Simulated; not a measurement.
## How well the gap of LiMgN (Pnma) can be computed

Wanted: the gap of LiMgN (Pnma) by functionals, hybrids and G0W0, carried to the basis limit, with what remains uncertain.

Main program and level: unnamed code; density functionals, hybrids, G0W0, plane waves, PAW.

### Step 1. Set-up

The structure is orthorhombic, space group Pnma (No. 62). The conventional cell has a = 7.159 Å, b = 3.507 Å, c = 5.014 Å, α = 90.00°, β = 90.00°, γ = 90.00°. Nearest to Li lie 4 N at 2.14 to 2.42 Å and 2 Li at 2.24 Å. Mg has 4 N at 2.09 to 2.17 Å nearest. Nearest to N lie 4 Mg at 2.09 to 2.17 Å and 4 Li at 2.14 to 2.42 Å. Farther neighbours and most contacts between anions are not listed.

As a file:

```cif
data_structure
_symmetry_space_group_name_H-M 'P 1'
_symmetry_Int_Tables_number 1
_cell_length_a 7.1586
_cell_length_b 3.5069
_cell_length_c 5.0142
_cell_angle_alpha 90.000
_cell_angle_beta 90.000
_cell_angle_gamma 90.000
_cell_volume 125.88
loop_
_atom_site_label
_atom_site_type_symbol
_atom_site_fract_x
_atom_site_fract_y
_atom_site_fract_z
_atom_site_occupancy
Li1 Li 0.09480 0.25000 0.52810 1
Li2 Li 0.40520 0.75000 0.02810 1
Li3 Li 0.59480 0.25000 0.97190 1
Li4 Li 0.90520 0.75000 0.47190 1
Mg5 Mg 0.14420 0.25000 0.02030 1
Mg6 Mg 0.35580 0.75000 0.52030 1
Mg7 Mg 0.64420 0.25000 0.47970 1
Mg8 Mg 0.85580 0.75000 0.97970 1
N9 N 0.37920 0.25000 0.26900 1
N10 N 0.12080 0.75000 0.76900 1
N11 N 0.87920 0.25000 0.23100 1
N12 N 0.62080 0.75000 0.73100 1
```

The cell and positions come from the Crystallography Open Database and are kept as given unless a step says otherwise. The default PAW set here is soft_2. Its files were made with PBE.

### Step 2. LDA bands

Levels along a band path, at the cheap level, show where the edges lie and whether the meshes to come will hold them.

This step: DFT, LDA, plane waves, PAW.

Input file input.yaml:

```yaml
crystal:
  lattice:
    - [7.1586, 0.0, 0.0]
    - [0.0, 3.50691, 0.0]
    - [0.0, 0.0, 5.01424]
  atoms:
    - { symbol: Li, position: [0.0948, 0.25, 0.5281] }
    - { symbol: Li, position: [0.4052, 0.75, 0.0281] }
    - { symbol: Li, position: [0.5948, 0.25, 0.9719] }
    - { symbol: Li, position: [0.9052, 0.75, 0.4719] }
    - { symbol: Mg, position: [0.1442, 0.25, 0.0203] }
    - { symbol: Mg, position: [0.3558, 0.75, 0.5203] }
    - { symbol: Mg, position: [0.6442, 0.25, 0.4797] }
    - { symbol: Mg, position: [0.8558, 0.75, 0.9797] }
    - { symbol: "N", position: [0.3792, 0.25, 0.269] }
    - { symbol: "N", position: [0.1208, 0.75, 0.769] }
    - { symbol: "N", position: [0.8792, 0.25, 0.231] }
    - { symbol: "N", position: [0.6208, 0.75, 0.731] }
kpoints:
  mp_grid: { grid: [4, 6, 6] }
  band_path:
    path:
      - [[0.0, 0.0, 0.0], [0.5, 0.0, 0.0], [0.5, 0.5, 0.0], [0.0, 0.5, 0.0], [0.0, 0.0, 0.0], [0.0, 0.0, 0.5], [0.5, 0.0, 0.5], [0.5, 0.5, 0.5], [0.0, 0.5, 0.5], [0.0, 0.0, 0.5]]
      - [[0.5, 0.0, 0.0], [0.5, 0.0, 0.5]]
      - [[0.0, 0.5, 0.0], [0.0, 0.5, 0.5]]
      - [[0.5, 0.5, 0.0], [0.5, 0.5, 0.5]]
    npoints: 10
hamiltonian:
  xc: lda
scf:
  occupations: { method: fermi_dirac, width: 0.02 }
  n_extra_bands: 8
output:
  eigenvalues: true
  write_density: true
  write_potential: true
  elf: true
  volumetric_format: npy
```

Run with:

```sh
$ dft run input.yaml --threads 3 --pin off --max-ram 92160MiB --backend cuda --events-out ev --progress --plain --runs-dir out --devices 1 --max-vram 13GiB
```

Numbers of over 12 decimals in the logs are rounded to 6 here.

The log of the run:

```text
scf.n_extra_bands = 8 over 36 filled bands (N_el = 72.0): the run solves 44 bands
GPUs: using 1 of 1 available (devices: 1).
Engine: dft, x86_64-unknown-linux-gnu
Pseudopotentials: kind: paw
Pseudopotential: Li, paw, valence charge 3, recommended cutoff 420 eV (normal), Li.paw
Pseudopotential: Mg, paw, valence charge 10, recommended cutoff 420 eV (normal), Mg.paw
Pseudopotential: N, paw, valence charge 5, recommended cutoff 420 eV (normal), N.paw
Functional definition: SPW92
  exchange = slater_x
  correlation = pw_c
device memory: the entry about to start is reckoned to put 3.7 GiB on a device that reports 34.7 GiB free (of which the cap on the GPU budget leaves the run 13.0 GiB)
GPU FFT provider: cuFFT
GPU libraries: cuBLAS 13.8.2, cuFFT 12.4.0, cuSOLVER 12.3.4
Crystal: 12 atoms, lattice volume = 125.880 Å³
Basis set: ecut = 420 eV, 2469 PW (Γ)
Bands: 44, of which v1, the nominal top of the filled ones, is band 36 counted from 1 (35 counted from 0)
Symmetry: 8 space group operations
Space group: Pnma (ITA 62), of the structure as read, at distance tolerance 5.0e-5 Å
k-points: 48 of 144
Non-local potential: Li, projectors of the file, l = 0: 3, l = 1: 2, l = 2: 1
Non-local potential: Mg, projectors of the file, l = 0: 3, l = 1: 2, l = 2: 1
Non-local potential: N, projectors of the file, l = 0: 2, l = 1: 2, l = 2: 1
PAW form: soft (Blöchl's): semilocal exchange-correlation on the pseudo side does not see the compensation charge
PAW frozen core: Mg, regenerated for the run's functional, and the local potential with it (the file was generated under x = pbe(κ = 0.804, μ = 0.219515), c = pbe(β = 0.066725))
PAW frozen core: N, regenerated for the run's functional, and the local potential with it (the file was generated under x = pbe(κ = 0.804, μ = 0.219515), c = pbe(β = 0.066725))
PAW one-centre angular grid: Li, 110 points (default); XC on 64 Gauss nodes
PAW one-centre angular grid: Mg, 110 points (default); XC on 64 Gauss nodes
PAW one-centre angular grid: N, 110 points (default); XC on 64 Gauss nodes
Initial density: superposition of atomic densities (neutral atoms: chi_scale 0, normalization atom), corrected by the library's trained network
Initial wavefunctions: pseudopotential atomic-orbital guess
GPU buffer pool allocated for 41472 grid points (all kernels)
GPU transforms: local potential and band sums: pruned to the plane-wave sphere, on 48×24×36
Functional: x = slater, c = lda
SCF iter   1: F=—  HF=-9917.817348 eV  |F-HF|=—  |Δ(HF+E_count)|=         —  Δρ=1.10e-2  dr2=1.35e-1  ethr=1.77e-3  ⟨swp⟩=9.4  Hψ=9096  notcnv=0
preconditioner: auto → Resta (q_TF=auto, 2.486 Å⁻¹)  ε∞=4.4  [insulator: Δε(μ)=2.198 eV  Ē_g=10.159 eV  σ=0.020 eV  W_gap=1.00  n_scr=32 (ndim 8)  ℏωp=18.7 eV  f_vac=0.000  D(μ)=0.00/eV (n_scr^D=0)  ε∞_Penn≈4.4]
SCF iter   2: F=—  HF=-9917.755939 eV  |F-HF|=—  |Δ(HF+E_count)|=   6.14e-2  Δρ=3.75e-3  dr2=5.87e-3  ethr=1.87e-4  ⟨swp⟩=3.0  Hψ=4382  notcnv=0  defer=192
SCF iter   3: F=—  HF=-9917.750225 eV  |F-HF|=—  |Δ(HF+E_count)|=   5.71e-3  Δρ=1.30e-3  dr2=1.90e-3  ethr=8.15e-6  ⟨swp⟩=2.0  Hψ=3840  notcnv=0  defer=192
SCF iter   4: F=—  HF=-9917.749774 eV  |F-HF|=—  |Δ(HF+E_count)|=   4.51e-4  Δρ=3.97e-4  dr2=1.19e-4  ethr=2.64e-6  ⟨swp⟩=2.0  Hψ=3456  notcnv=0  defer=192
SCF iter   5: F=—  HF=-9917.749495 eV  |F-HF|=—  |Δ(HF+E_count)|=   2.79e-4  Δρ=5.67e-5  dr2=4.57e-6  ethr=1.66e-7  ⟨swp⟩=2.0  Hψ=2688  notcnv=0  defer=192
SCF iter   6: F=—  HF=-9917.749833 eV  |F-HF|=—  |Δ(HF+E_count)|=   3.37e-4  Δρ=1.37e-5  dr2=3.21e-7  ethr=6.35e-9  ⟨swp⟩=2.0  Hψ=3458  notcnv=0  defer=192
SCF iter   7: F=-9917.749833 eV  HF=-9917.749833 eV  |F-HF|=7.09e-11  |Δ(HF+E_count)|=   3.03e-8  Δρ=1.82e-6  dr2=4.81e-9  ethr=1.39e-10  ⟨swp⟩=7.7  Hψ=5769  notcnv=0
SCF 1 converged in 7 iterations: F = -9917.749833 eV  dr2 = 4.81e-9
[...]
device memory: the entry about to start is reckoned to put 2.0 GiB on a device that reports 34.7 GiB free (of which the cap on the GPU budget leaves the run 13.0 GiB)
NSCF: frozen V_eff on 124 k-points
SCF converged after 7 iterations
Free energy (F): -9917.749833 eV
Harris-Foulkes:  -9917.749833 eV  (|F-HF|=7.09e-11)
Internal energy: -9917.749833 eV  (E = F + TS)
E sigma→0 (E₀):  -9917.749833 eV
Fermi energy:    6.899860 eV
--- Per-component energies (eV) ---
  E_band       = -1607.648375
  E_kinetic    = 918.420067
  E_local      = -7385.491946  (includes V_loc(G=0)·N_el)
  E_nonlocal   = 438.287553
  E_hartree    = 2585.330720
  E_xc         = -402.179783
  E_vxc        = -517.884671  (∫ρ·V_xc dr)
  E_paw        = -1626.322693  (= ΣΔE_a)
  E_vpaw       = -231.640191  (= ΣTr[D̂ρ^β])
  E_aug_tail   = 0.000385  (compensation charges beyond the density's cutoff)
  E_ewald      = -4446.716229
  E_core_change = 0.922094  (= ΣΔE_core)
  E_smearing   = -0.000000  (= −TS)
  E_closure    = -0.000000  (closes the sum)
  Σ components = -9917.749833   (vs F -9917.749833, Δ=0.00e0)
--- Band table (eV; the first three rows and the last of 48) ---
  k-point 0: bands = [... 32 lower, 5.3750, 5.6401, 5.6422, 5.7224, 8.0695, 8.0942, 11.1678, 11.3582, ... 4 higher]
  k-point 1: bands = [... 32 lower, 5.2791, 5.3677, 5.5266, 5.6123, 8.3421, 8.5565, 11.2466, 11.5516, ... 4 higher]
  k-point 2: bands = [... 32 lower, 5.2351, 5.2363, 5.3298, 5.3419, 9.0203, 9.3239, 11.4588, 11.9595, ... 4 higher]
  k-point 47: bands = [... 32 lower, 4.8451, 4.8451, 4.8451, 4.8451, 11.0301, 11.0301, 11.0301, 11.0301, ... 4 higher]
```

Wall time 7.9 s (1 × NVIDIA H100 80GB HBM3 (shared by 6 runs) with 3 threads of AMD EPYC 7R13 (Zen 3), shared host); peak memory 1 GiB.

The column dr2 measures how far the density is from self-consistency, as an energy; F and HF (Harris–Foulkes) agree once it is small.

Numbers from this step:

| Item | Value |
| --- | --- |
| filled bands | 36 |
| gap | 2.347 eV |
| valence top at | Γ |
| conduction bottom at | Γ |
| least direct gap | 2.347 eV |

The gap is direct, at Γ.

The electronic bands at the labelled points (eV, zero at the top of the highest nominally filled band):

| point | band 33 | band 34 | band 35 | band 36 | band 37 | band 38 | band 39 | band 40 |
| --- | --- | --- | --- | --- | --- | --- | --- | --- |
| Γ | -0.35 | -0.08 | -0.08 | 0.00 | 2.35 | 2.37 | 5.45 | 5.64 |
| halfway | -0.62 | -0.20 | -0.19 | -0.01 | 2.88 | 2.96 | 4.91 | 5.05 |
| X | -0.52 | -0.52 | -0.06 | -0.06 | 3.96 | 3.96 | 3.97 | 3.97 |
| halfway | -0.81 | -0.81 | -0.72 | -0.72 | 3.89 | 3.89 | 4.58 | 4.58 |
| S | -1.17 | -1.17 | -1.17 | -1.17 | 3.77 | 3.77 | 3.77 | 3.77 |
| halfway | -1.30 | -1.30 | -0.75 | -0.75 | 2.78 | 2.78 | 4.96 | 4.96 |
| Y | -1.28 | -1.28 | -0.49 | -0.49 | 2.39 | 2.39 | 5.65 | 5.65 |
| halfway | -1.14 | -0.84 | -0.53 | -0.12 | 3.77 | 3.79 | 3.80 | 3.93 |
| Γ | -0.35 | -0.08 | -0.08 | 0.00 | 2.35 | 2.37 | 5.45 | 5.64 |
| halfway | -0.52 | -0.36 | -0.33 | -0.24 | 2.93 | 3.23 | 5.62 | 6.05 |
| Z | -0.43 | -0.43 | -0.35 | -0.35 | 3.86 | 3.86 | 5.98 | 5.98 |
| halfway | -0.48 | -0.48 | -0.39 | -0.39 | 4.15 | 4.15 | 5.74 | 5.74 |
| U | -0.59 | -0.59 | -0.46 | -0.46 | 4.57 | 4.57 | 5.34 | 5.34 |
| halfway | -0.47 | -0.47 | -0.46 | -0.46 | 5.30 | 5.30 | 5.78 | 5.78 |
| R | -0.88 | -0.88 | -0.88 | -0.88 | 5.31 | 5.31 | 5.31 | 5.31 |
| halfway | -0.69 | -0.69 | -0.60 | -0.60 | 4.75 | 4.75 | 6.20 | 6.20 |
| T | -0.50 | -0.50 | -0.40 | -0.40 | 4.57 | 4.57 | 5.90 | 5.90 |
| halfway | -0.60 | -0.60 | -0.56 | -0.56 | 4.78 | 4.78 | 5.39 | 5.39 |
| Z | -0.43 | -0.43 | -0.35 | -0.35 | 3.86 | 3.86 | 5.98 | 5.98 |
| jump to X | -0.52 | -0.52 | -0.06 | -0.06 | 3.96 | 3.96 | 3.97 | 3.97 |
| halfway | -0.24 | -0.24 | -0.22 | -0.22 | 4.15 | 4.15 | 4.55 | 4.55 |
| U | -0.59 | -0.59 | -0.46 | -0.46 | 4.57 | 4.57 | 5.34 | 5.34 |
| jump to Y | -1.28 | -1.28 | -0.49 | -0.49 | 2.39 | 2.39 | 5.65 | 5.65 |
| halfway | -0.89 | -0.89 | -0.43 | -0.43 | 3.35 | 3.35 | 5.89 | 5.89 |
| T | -0.50 | -0.50 | -0.40 | -0.40 | 4.57 | 4.57 | 5.90 | 5.90 |
| jump to S | -1.17 | -1.17 | -1.17 | -1.17 | 3.77 | 3.77 | 3.77 | 3.77 |

Electrostatic potential energy in the ac plane at fractional y = 0.250, with atoms of Li and Mg and N within 0.2 Å of it. With pseudopotentials it is smooth inside the atoms' cores, unlike the true potential.

Values in eV, 8 rows by 16 columns, each cell a mean:
```
  2 -17 -34 -19   2   7   9   7  -5 -21 -14   3   8   9   9   8
  7   5   4   5   7   9   9   8   6   3   4   7   8   9   9   9
  4  -2   0   6   8   9   9   8   6   2  -2   2   6   8   9   8
 -8 -26 -18   2   8   9   9   8   0 -28 -49 -32   0   7   9   7
  2  -8  -4   6   9   2  -3   5   1 -29 -50 -32   1   6   6   8
  8   6   6   8   3 -37 -53 -18   7   2  -2   2   3 -27 -41 -11
  5  -4 -14  -5   3 -13 -23  -3   8   5   5   8   5 -27 -41 -11
 -1 -37 -58 -41  -1   8   9   8  -3 -17 -11   4   9   8   6   7
```
Columns run along a (7.2 Å; values clipped at the 3rd and 97th percentile), rows up along c (5.0 Å). Atoms in or near the plane, at fractional coordinates: Li at (0.09, 0.53), Li at (0.59, 0.97), Mg at (0.14, 0.02), Mg at (0.64, 0.48), N at (0.38, 0.27), N at (0.88, 0.23).

ELF in the ac plane at fractional y = 0.250, with atoms of Li and Mg and N within 0.2 Å of it. It is the smooth field of the valence electrons, not physical close to the nuclei.

Values, 8 rows by 16 columns, each cell a mean:
```
0.06 0.21 0.31 0.23 0.05 0.17 0.21 0.08 0.20 0.74 0.50 0.05 0.15 0.27 0.29 0.20
0.10 0.09 0.08 0.09 0.10 0.09 0.07 0.07 0.06 0.07 0.07 0.10 0.10 0.09 0.08 0.10
0.05 0.15 0.09 0.07 0.10 0.11 0.11 0.11 0.09 0.08 0.10 0.07 0.08 0.09 0.09 0.06
0.26 0.92 0.67 0.06 0.23 0.41 0.43 0.30 0.07 0.29 0.33 0.32 0.07 0.26 0.34 0.13
0.20 0.32 0.20 0.22 0.66 0.77 0.78 0.73 0.25 0.29 0.33 0.30 0.25 0.71 0.76 0.62
0.67 0.24 0.12 0.48 0.79 0.60 0.37 0.77 0.65 0.18 0.11 0.26 0.72 0.69 0.53 0.78
0.55 0.16 0.19 0.19 0.60 0.77 0.70 0.79 0.56 0.17 0.10 0.46 0.77 0.68 0.53 0.79
0.16 0.33 0.30 0.35 0.16 0.58 0.68 0.46 0.18 0.60 0.41 0.13 0.54 0.71 0.73 0.62
```
Columns run along a (7.2 Å), rows up along c (5.0 Å). Atoms in or near the plane, at fractional coordinates: Li at (0.09, 0.53), Li at (0.59, 0.97), Mg at (0.14, 0.02), Mg at (0.64, 0.48), N at (0.38, 0.27), N at (0.88, 0.23).

### Step 3. HSE06

HSE06 mixes in a quarter of exact exchange at short range. Exchange couples all pairs of k points, which makes a full band path dear, so levels are read on the mesh and at chosen points.

This step: DFT, HSE06, plane waves, PAW.

input.yaml, the sections that differ from step 2:

```yaml
kpoints:
  mp_grid: { grid: [2, 4, 4] }
  band_path:
    path:
      - [0.0, 0.0, 0.0]
      - [0.5, 0.0, 0.0]
      - [0.5, 0.5, 0.0]
      - [0.0, 0.5, 0.0]
      - [0.0, 0.0, 0.5]
      - [0.5, 0.0, 0.5]
      - [0.5, 0.5, 0.5]
      - [0.0, 0.5, 0.5]
    npoints: 1
hamiltonian:
  xc: hse06
scf:
  occupations: { method: fixed }
  n_extra_bands: 8
# crystal, output: as in step 2
```

The log of the run:

```text
[...]
GPUs: using 1 of 1 available (devices: 1).
[...]
davidson cushion auto → on  (no smearing: the cushion is to keep the highest requested band from converging to the state above it; pin scf.eigensolver.cushion to override)
[...]
GPU FFT provider: cuFFT
GPU libraries: cuBLAS 13.8.2, cuFFT 12.4.0, cuSOLVER 12.3.4
Crystal: 12 atoms, lattice volume = 125.880 Å³
Basis set: ecut = 420 eV, 2469 PW (Γ)
[...]
Fermi energy:    5.196572 eV
[...]
--- Band table (eV; the first three rows and the last of 18) ---
  k-point 0: bands = [... 32 lower, 4.8238, 5.1245, 5.1349, 5.1966, 8.6470, 8.6490, 12.0304, 12.1823, ... 4 higher]
  k-point 1: bands = [... 32 lower, 4.6406, 4.8040, 4.8744, 4.9462, 9.2669, 9.5599, 12.2320, 12.6461, ... 4 higher]
  k-point 2: bands = [... 32 lower, 4.7361, 4.7361, 4.8396, 4.8396, 10.2574, 10.2574, 12.6294, 12.6294, ... 4 higher]
  k-point 17: bands = [... 32 lower, 4.2615, 4.2615, 4.2615, 4.2615, 11.8127, 11.8127, 11.8127, 11.8127, ... 4 higher]
[key lines of the parts left out:]
Free energy (F): -10058.588739 eV
```

It took 29 s on 1 × NVIDIA H100 80GB HBM3 (shared by 6 runs) with 3 threads; peak memory 1.3 GiB; 46 s of CPU time.

Numbers from this step:

* gap: 3.450 eV
* valence top at: Γ
* conduction bottom at: Γ
* least direct gap: 3.450 eV

The gap stands +1.10 eV against LDA.

### Step 4. PBE0

PBE0 keeps its quarter of exact exchange at all distances, which suits crystals with ε∞ near 4 best.

This step: DFT, PBE0, plane waves, PAW.

Changes to input.yaml since step 3:

```diff
@@ -32,3 +32,3 @@
 hamiltonian:
-  xc: hse06
+  xc: pbe0
 scf:
@@ -38,5 +38 @@
   eigenvalues: true
-  write_density: true
-  write_potential: true
-  elf: true
-  volumetric_format: npy
```

The log of the run:

```text
[...]
GPUs: using 1 of 1 available (devices: 1).
[...]
GPU FFT provider: cuFFT
GPU libraries: cuBLAS 13.8.2, cuFFT 12.4.0, cuSOLVER 12.3.4
Crystal: 12 atoms, lattice volume = 125.880 Å³
Basis set: ecut = 420 eV, 2469 PW (Γ)
Bands: 44, of which v1, the nominal top of the filled ones, is band 36 counted from 1 (35 counted from 0)
Symmetry: 8 space group operations
[...]
k-points: 18 of 32
[...]
Fermi energy:    4.818743 eV
[...]
--- Band table (eV; the first three rows and the last of 18) ---
  k-point 0: bands = [... 32 lower, 4.4369, 4.7524, 4.7588, 4.8187, 8.9648, 8.9793, 12.4048, 12.5496, ... 4 higher]
  k-point 1: bands = [... 32 lower, 4.2518, 4.4170, 4.4931, 4.5636, 9.6055, 9.8975, 12.6057, 13.0160, ... 4 higher]
  k-point 2: bands = [... 32 lower, 4.3485, 4.3485, 4.4551, 4.4551, 10.6096, 10.6096, 13.0015, 13.0015, ... 4 higher]
  k-point 17: bands = [... 32 lower, 3.8700, 3.8700, 3.8700, 3.8700, 12.1759, 12.1759, 12.1759, 12.1759, ... 4 higher]
[key lines of the parts left out:]
Free energy (F): -10059.588355 eV
```

It took 30 s on 1 × NVIDIA H100 80GB HBM3 (shared by 6 runs) with 3 threads; peak memory 1.3 GiB; 51 s of CPU time.

Numbers from this step:

```
gap                  : 4.146 eV
valence top at       : Γ
conduction bottom at : Γ
least direct gap     : 4.146 eV
```

The gap stands +1.80 eV against LDA.

(Continued in part 2 of 3.)

[Paths, hosts, dates, memory and timing lines, banners, echoed tables and standing remarks are left out of the program output.]

[Logs are printed without paths, hosts, clocks, repeated set-up lines and the standing remarks that a program may print on its own settings, such as how far it seeks lower states.]

[Runs of the session that timed out or met a known fault of the program may be left out.]

[Cells called generated may have been cut or substituted from an entry of the Crystallography Open Database or the Materials Project.]

[Hosts, paths, dates, database ids (printed as entryN), source tags and the programs' standing remarks are cut or masked in the printed files.]
